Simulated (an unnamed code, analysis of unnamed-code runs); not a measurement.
# Capture and optical transitions at N3V in C (Fd-3m) (0/−1), part 2 of 3

Aim: the energy curves of two charge states of N3V in C (Fd-3m) along the line between their structures, and what follows for transitions and capture. Model: a cell of 64 host atoms with 1 site emptied and 3 N put on sites of the host, both states relaxed beforehand.

unnamed code; plane-wave PAW DFT, PBE; two charge states of a defect supercell on the line between their minima, with what follows for optical transitions and capture.

So far. Step 3 (Points between and beyond the minima): On a common scale the upper curve is charge 0 with an electron at the conduction bottom, so its minimum is set 1.26 eV (gap less level) over that of charge −1. Step 4 (The curves put together): ΔQ = 0.268 amu½ Å, ΔR = 0.076 Å, so the mode's mass is 12.4 amu.

### 5. Vertical changes of charge, corrected

Level of this step: place-levels on PBE runs: charge-transition levels and formation energies with image-charge correction and potential alignment at the atomic sites (unnamed code).

In an optical transition the ions can't follow, so only the electrons screen the change of charge; place-levels corrects the end points with that in mind.

The input, cc0.vertical.yaml:

```yaml
host:
  run: host.relax.run
states: [q0_M1.relax_smeared.run, qm1.relax_smeared.run]
chemical_potentials:
  C:
    energy: -250.807873
    dataset: <sha256 of the dataset>
  "N":
    energy: -384.012968
    dataset: "<sha256 of the dataset>"
vertical:
  - { from: cc0.q0_M1.l1.run, to: cc0.qm1.l1.run, alignment: { sites: { defect_position: [0.5, 0.5, 0.5] } } }
  - { from: cc0.qm1.l0.run, to: cc0.q0_M1.l0.run, alignment: { sites: { defect_position: [0.5, 0.5, 0.5] } } }
epsilon: 5.85
static_epsilon: 5.85
geometry_from:
  cc0.q0_M1.l1.run: q0_M1.relax_smeared.run
  cc0.qm1.l0.run: qm1.relax_smeared.run
```

Launch:

```bash
dft place-levels cc0.vertical.yaml -- --threads 4 --pin off --max-ram 8478MiB
```

Numbers of over 12 decimals in the logs are rounded to 6 here.

What it wrote:

```text
[...]
(0/-1) 2.921 eV above the valence edge, 1.187 eV under the conduction edge
formation energy of charge 0: +4.322 eV with the Fermi level at the valence edge
formation energy of charge -1: +7.243 eV with the Fermi level at the valence edge
vertical 0 to -1: -1.035 eV against the conduction edge, +3.072 eV against the valence edge
  from vertical[0].from (cc0.q0_M1.l1.run) to vertical[0].to (cc0.qm1.l1.run): correction +0.805 eV (with +0.064 eV of the moments' energy among images, +0.000 omitted), at epsilon 5.85; [...]
  one-particle level at charge 0: +2.487 eV over the valence edge, correction +0.367 eV
  of that level: its mesh has one k-point along a cell vector, or a list of points, so that it can be tenths of an eV off: output.eigenstates.nscf_kmesh removes part of the error, and two divisions an axis in kpoints.mp_grid remove most of it
  one-particle level at charge -1: +3.684 eV over the valence edge, correction +1.244 eV
[...]
vertical -1 to 0: +1.277 eV against the conduction edge, -2.830 eV against the valence edge
[...]
of states[0] (q0_M1.relax_smeared.run): its only k-point is the zone centre, where a defect's energies can be off by tenths of an eV or more: see "From the zone centre to a mesh" in the quickstart; [...]
  of states[1] (qm1.relax_smeared.run): how wide its charge is, is not read beside other atoms or cores, and a band state would take no correction. [...]
  of vertical[0].from (cc0.q0_M1.l1.run): its only k-point is the zone centre, where a defect's energies can be off by tenths of an eV or more: see "From the zone centre to a mesh" in the quickstart; [...]
  of vertical[0].to (cc0.qm1.l1.run): its only k-point is the zone centre, where a defect's energies can be off by tenths of an eV or more: see "From the zone centre to a mesh" in the quickstart; [...]
  of vertical[1].from (cc0.qm1.l0.run): its only k-point is the zone centre, where a defect's energies can be off by tenths of an eV or more: see "From the zone centre to a mesh" in the quickstart; [...]
  of vertical[1].to (cc0.q0_M1.l0.run): its only k-point is the zone centre, where a defect's energies can be off by tenths of an eV or more: see "From the zone centre to a mesh" in the quickstart
```

The job ended after 0.25 s (4 threads of Arm Neoverse V2, shared host).

These are zone-centre runs, so they carry the sampling error that the finer mesh removed from the level.

Vertical changes of charge, corrected (eV). The first two columns give the cost with the electron taken from or given to that edge; the vertical level is the first column, with its sign turned where an electron leaves. One-particle levels count from the valence top, with their correction in brackets; a star marks one that the program finds not clear of the host's bands.

| charges | cost, electron at the valence top | cost, electron at the conduction bottom | correction | one-particle level, first charge | second charge |
| --- | --- | --- | --- | --- | --- |
| 0 to −1 | 3.07 | -1.04 | 0.81 | 2.49 (+0.37) | 3.68 (+1.24) |
| −1 to 0 | -2.83 | 1.28 | -0.74 | 3.40 (+1.12) | 2.30 (+0.37) |

### 6. Orbitals for the electron–phonon coupling

The coupling needs overlaps of orbitals at neighbouring structures, which the program takes from norm-conserving runs with a tight threshold. They are made at the minimum of charge 0, the less charged state, and at four steps along the line, two short and two twice as long. The cutoff is set under the files' recommended 1240 eV to save time; its effect on the coupling is not tested here.

cc0.nc0/input.yaml differs from cc0.qm1.l0/input.yaml in the positions (at that minimum) and in:

```yaml
crystal:
  symmetry: { detect: false }
basis:
  xc_grid: 2
  ecutwfc: 820
hamiltonian:
  xc: pbe
  pseudopotentials: { kind: nc }
magnetization:
  spin_polarized: true
  initial_magnetization: 1
  spin_locking: { lock_magnetization: hard }
scf:
  occupations: { method: fermi_dirac, width: 0.01 }
  max_iter: 120
  lower_state_search: "off"
  n_extra_bands: 61
  convergence: { dr2_threshold: "1.0e-12 eV" }
output:
  orbitals: { bands: [v30, c30], seedname: "../cc0.nc0" }
  eigenstates: { localisation: true }
checkpoint:
  write: "../cc0.nc0.run"
  compress: false
  write_wavefunctions: true
  write_every: 100000
```

Left out against it: total_charge and crystal.host.

Launch:

```bash
dft run input.yaml --threads 4 --pin off --max-ram 8478MiB --backend cpu --events-out ev --progress --plain --runs-dir out
```

What it wrote:

```text
[...]
Warning: basis.ecutwfc = 820 eV is below the records' recommended 1240 eV, and the density's cutoff is lower with it unless basis.ecutrho_ratio is high enough to keep the records' density cutoff: compare with a run at a higher cutoff
Warning: the band count 189 (scf.n_extra_bands) hosts the net moment |M| = 1.0000 μB (N_el = 255) but caps the reachable moment at 2·n_bands − N_el = 123.0000 μB, below the 191 bands that the automatic rule leaves for it — a moment growing past the seed, or [...]
[...]
Crystal: 63 atoms, lattice volume = 364.472 Å³
Basis set: ecut = 820 eV, 19549 PW (Γ), exchange–correlation on 144×144×144 points (8 copies of the dense FFT grid, shifted against one another)
Bands: 189, of which v1, the nominal top of the filled ones, is band 128 counted from 1 (127 counted from 0)
Symmetry: 1 space group operations
k-points: 1
[...]
Starting moments: Σ|m| = 1 μB on 63 of 63 sites
[...]
SCF iter   1: F=—  HF=-10726.049131 eV  |F-HF|=—  |Δ(HF+E_count)|=         —  Δρ=7.29e-2 (↑7.29e-2 ↓7.22e-2)  dr2=5.76e1  dr2_m=2.81e-1  M=1.000 μB ∫|m|=1.003 μB  β_m=0.30  ethr=3.10e-3  ⟨swp⟩=6.0  Hψ=1946  notcnv=0  defer=88
[...]
SCF iter  13: F=-10705.712319 eV  HF=-10705.712319 eV  |F-HF|=3.64e-12  |Δ(HF+E_count)|=  1.09e-11  Δρ=1.53e-8 (↑1.53e-8 ↓1.34e-8)  dr2=8.94e-13  dr2_m=4.52e-13  M=1.000 μB ∫|m|=1.171 μB  ethr=1.00e-12  ⟨swp⟩=24.0  Hψ=3053  notcnv=0
Converged-ψ floor refinement (derivative, response, wavefunction or occupation consumer): ⟨swp⟩=22.5  Hψ=2324  notcnv=0
SCF 1 converged in 13 iterations: F = -10705.712319 eV  dr2 = 8.94e-13
SCF converged after 13 iterations
[...]
Magnetization: 1.0000 μB (128.0000 up, 127.0000 down)
Absolute magnetization: 1.1709 μB (∫|ρ↑−ρ↓|)
[...]
Per-site moments (μB) at R_I (Å): [(0.000514553, 0.639793), (0.00021781, 0.634735), (0.000217735, 0.634735), [... 60 left out ...]
Free energy (F): -10705.712319 eV
[...]
Internal energy: -10705.712319 eV  (E = F + TS)
E sigma→0 (E₀):  -10705.712319 eV
Fermi energy:    14.807870 (↑ 15.628618, ↓ 14.479097) eV
[...]
--- Band table (eV) ---
[...]
```

Elapsed: 19 s, on 4 threads; peak memory 1.2 GiB; 69 s of CPU time.

Levels next to the filling edge (bands from 0):

| spin | band | energy (eV) | occupation | spread over (atoms) |
| --- | --- | --- | --- | --- |
| down | 121 | 10.676 | 1.00 | 10.0 |
| down | 122 | 11.973 | 1.00 | 19.3 |
| down | 123 | 11.973 | 1.00 | 19.3 |
| down | 124 | 12.476 | 1.00 | 54.5 |
| down | 125 | 13.453 | 1.00 | 13.8 |
| down | 126 | 13.453 | 1.00 | 13.8 |
| down | 127 | 15.499 | 0.00 | 4.2 |
| down | 128 | 17.176 | 0.00 | 52.0 |
| down | 129 | 17.286 | 0.00 | 53.3 |
| down | 130 | 17.286 | 0.00 | 53.2 |
| down | 131 | 17.478 | 0.00 | 53.8 |
| up | 122 | 11.938 | 1.00 | 18.5 |
| up | 123 | 11.938 | 1.00 | 18.5 |
| up | 124 | 12.256 | 1.00 | 34.5 |
| up | 125 | 13.413 | 1.00 | 14.5 |
| up | 126 | 13.413 | 1.00 | 14.5 |
| up | 127 | 14.117 | 1.00 | 5.7 |
| up | 128 | 17.140 | 0.00 | 52.0 |
| up | 129 | 17.279 | 0.00 | 53.7 |
| up | 130 | 17.279 | 0.00 | 53.7 |
| up | 131 | 17.469 | 0.00 | 54.1 |
| up | 132 | 17.469 | 0.00 | 54.1 |

The displaced runs:

| Q (amu½ Å) | outcome | energy less the first (meV) | time |
| --- | --- | --- | --- |
| -0.2247 | converged | 60.78 | 17 s |
| -0.1124 | converged | 14.39 | 16 s |
| 0.1124 | converged | 17.19 | 17 s |
| 0.2247 | converged | 65.49 | 16 s |

The outer steps are long against the distance between the minima (ΔQ = 0.27).

### 7. The coupling

The slope of the matrix element between the defect level and the band-edge states, along the line, is the coupling that drives capture.

The input, cc0.yaml:

```yaml
reference: cc0.nc0.orbitals
displaced: [cc0.nc1.orbitals, cc0.nc2.orbitals, cc0.nc3.orbitals, cc0.nc4.orbitals]
states: [v8, c8]
```

Launch:

```bash
dft overlap-orbitals cc0.yaml
```

What it wrote:

```text
5 exports of 60 bands, 1 k-points, 2 spin channels
  cc0.nc1.orbitals: displacement 0.0639 Å, of one atom 0.0240 Å at most, of the centre of mass 0.0000 Å (removed); Q -0.22472 amu^1/2 Å
[...]
electron–phonon couplings W at the reference, in eV/(amu^1/2 Å), by a polynomial of degree 3 in Q (geometries fitted: 4); the fit error is an estimate, the difference from a quadratic fit; collinearity error 2.0e-8
spin up, k-point 0 (0.0000, 0.0000, 0.0000)
  state  energy (eV)  occupation  completeness       dE/dQ
  v8         10.2085      1.0000      0.999387     0.04562
  v7         10.4985      1.0000      0.999094     0.06546
  v6         11.9376      1.0000      0.999426    -0.04803
  v5         11.9377      1.0000      0.999426    -0.04773
  v4         12.2559      1.0000      0.999631     0.12944
  v3         13.4129      1.0000      0.999372    -0.03008
  v2         13.4131      1.0000      0.999377    -0.02916
  v1         14.1171      1.0000      0.998502     0.51962
  c1         17.1402      0.0000      0.999804    -0.15834
  c2         17.2785      0.0000      0.999816     0.05201
[...]
c7         17.6955      0.0000      0.999722    -0.02695
  c8         17.6955      0.0000      0.999722    -0.02665
  pair         difference (eV)         |W| |W corrected|   fit error   |W| (eV per Å of the norm)  derivative coupling of corrected W (1/(amu^1/2 Å))
  v7 v1                 3.6186    0.243252      0.252134    0.000683                     0.855843             0.069678
[...]
v4 c1                 4.8842    0.100935      0.103956    0.000110                     0.355125             0.021284
[...]
largest fit error between levels: 0.000683 eV/(amu^1/2 Å)
spin down, k-point 0 (0.0000, 0.0000, 0.0000)
  state  energy (eV)  occupation  completeness       dE/dQ
[...]
v4         12.4761      1.0000      0.999714     0.10546
  v3         13.4525      1.0000      0.999361    -0.03646
  v2         13.4527      1.0000      0.999366    -0.03555
  v1         15.4987      0.0000      0.998716     0.70330
[...]
c5         17.4781      0.0000      0.999747     0.02220
  c6         17.5797      0.0000      0.999810    -0.09796
  c7         17.7069      0.0000      0.999730    -0.02791
  c8         17.7070      0.0000      0.999730    -0.02762
[...]
largest fit error between levels: 0.000373 eV/(amu^1/2 Å)
written to cc0.orbital_overlaps
```

Elapsed: 0.83 s, on 4 threads.

W = d⟨defect|H|band⟩/dQ in eV amu⁻½ Å⁻¹, root mean square over the states named: the first spread-out states under and over the defect level, with partners within 0.06 eV, five at most; they need not be the host's band edges:

| carrier | spin | defect level | edge states | \|W\| | \|W\| with the projectors' correction | fit error | slope of the defect level (same unit) |
| --- | --- | --- | --- | --- | --- | --- | --- |
| hole | down | v1 | v4 | 0.123 | 0.125 | 2.9e-4 | 0.703 |
| electron | down | v1 | c1 | 0.0172 | 0.0221 | 1.9e-4 | 0.703 |

The largest couplings of the defect level to single states of the window: v7 (-4.82 eV) 0.21, v4 (-3.02 eV) 0.12, c6 (+2.08 eV) 0.062, c1 (+1.68 eV) 0.022, c4 (+1.98 eV) 2.5e-4.

### 8. Masses of the carriers

A charged centre draws or repels the carrier, by a factor that depends on its mass.

The input, masses/input.yaml:

```yaml
crystal:
  lattice:
    - [0.0, 1.7857811797, 1.7857811797]
    - [1.7857811797, 0.0, 1.7857811797]
    - [1.7857811797, 1.7857811797, 0.0]
  atoms:
    - { symbol: C, position: [0.0, 0.0, 0.0] }
    - { symbol: C, position: [0.25, 0.25, 0.25] }
basis:
  ecutwfc: 420
  xc_grid: 2
hamiltonian:
  xc: pbe
kpoints:
  mp_grid: { grid: [13, 13, 13] }
scf:
  occupations: { method: fixed }
  n_extra_bands: 6
  self_checks: high
output:
  eigenstates:
    kpoints:
      - [0.0, 0.0, 0.0]
      - [0.0, 0.00852648, 0.00852648]
      - [0.0, -0.00852648, -0.00852648]
      - [0.00852648, 0.0, 0.00852648]
      - [-0.00852648, 0.0, -0.00852648]
      - [0.00852648, 0.00852648, 0.0]
      - [-0.00852648, -0.00852648, 0.0]
      - [0.0, 0.363281, 0.363281]
      - [0.0, 0.37180748, 0.37180748]
      - [0.0, 0.35475452, 0.35475452]
      - [0.00852648, 0.363281, 0.37180748]
      - [-0.00852648, 0.363281, 0.35475452]
      - [0.00852648, 0.37180748, 0.363281]
      - [-0.00852648, 0.35475452, 0.363281]
checkpoint:
  read: "../edges.run"
```

Launch:

```bash
dft run input.yaml --threads 4 --pin off --max-ram 8478MiB --backend cpu --events-out ev --progress --plain --runs-dir out
```

What it wrote:

```text
[...]
Crystal: 2 atoms, lattice volume = 11.390 Å³
Basis set: ecut = 420 eV, 229 PW (Γ), exchange–correlation on 36×36×36 points (8 copies of the dense FFT grid, shifted against one another)
Bands: 10, of which v1, the nominal top of the filled ones, is band 4 counted from 1 (3 counted from 0)
Symmetry: 48 space group operations
[...]
k-points: 84 of 2197
[...]
SCF 1 converged in 2 iterations: F = -501.615740 eV  dr2 = 1.01e-11
[...]
NSCF: frozen V_eff on 14 k-points
SCF converged after 2 iterations
Free energy (F): -501.615740 eV
[...]
Internal energy: -501.615740 eV  (E = F + TS)
E sigma→0 (E₀):  -501.615740 eV
Fermi energy:    13.243623 eV
[...]
--- Band table (eV; the first three rows and the last of 84) ---
[...]
[... further k-points left out ...]
```

Run time: 0.36 s. Hardware: 4 threads; peak memory 0.22 GiB; 0.64 s of CPU time.

Second differences of the edge levels at 0.03 Å⁻¹, averaged as inverse masses over directions and degenerate bands, give 0.40 mₑ for electrons and 0.34 mₑ for holes (no spin–orbit coupling). They enter the Sommerfeld factor and the thermal velocity alone.

[end of part 2 of 3]

[Logs are printed without paths, hosts, clocks, repeated set-up lines and the standing remarks that a program may print on its own settings, such as how far it seeks lower states.]

[Hosts, paths, dates, database ids (printed as entryN), source tags and the programs' standing remarks are cut or masked in the printed files.]

[For some hosts the program warned that the k-mesh of the response run may be too coarse for force constants and the static dielectric constant; such warnings are not shown here.]
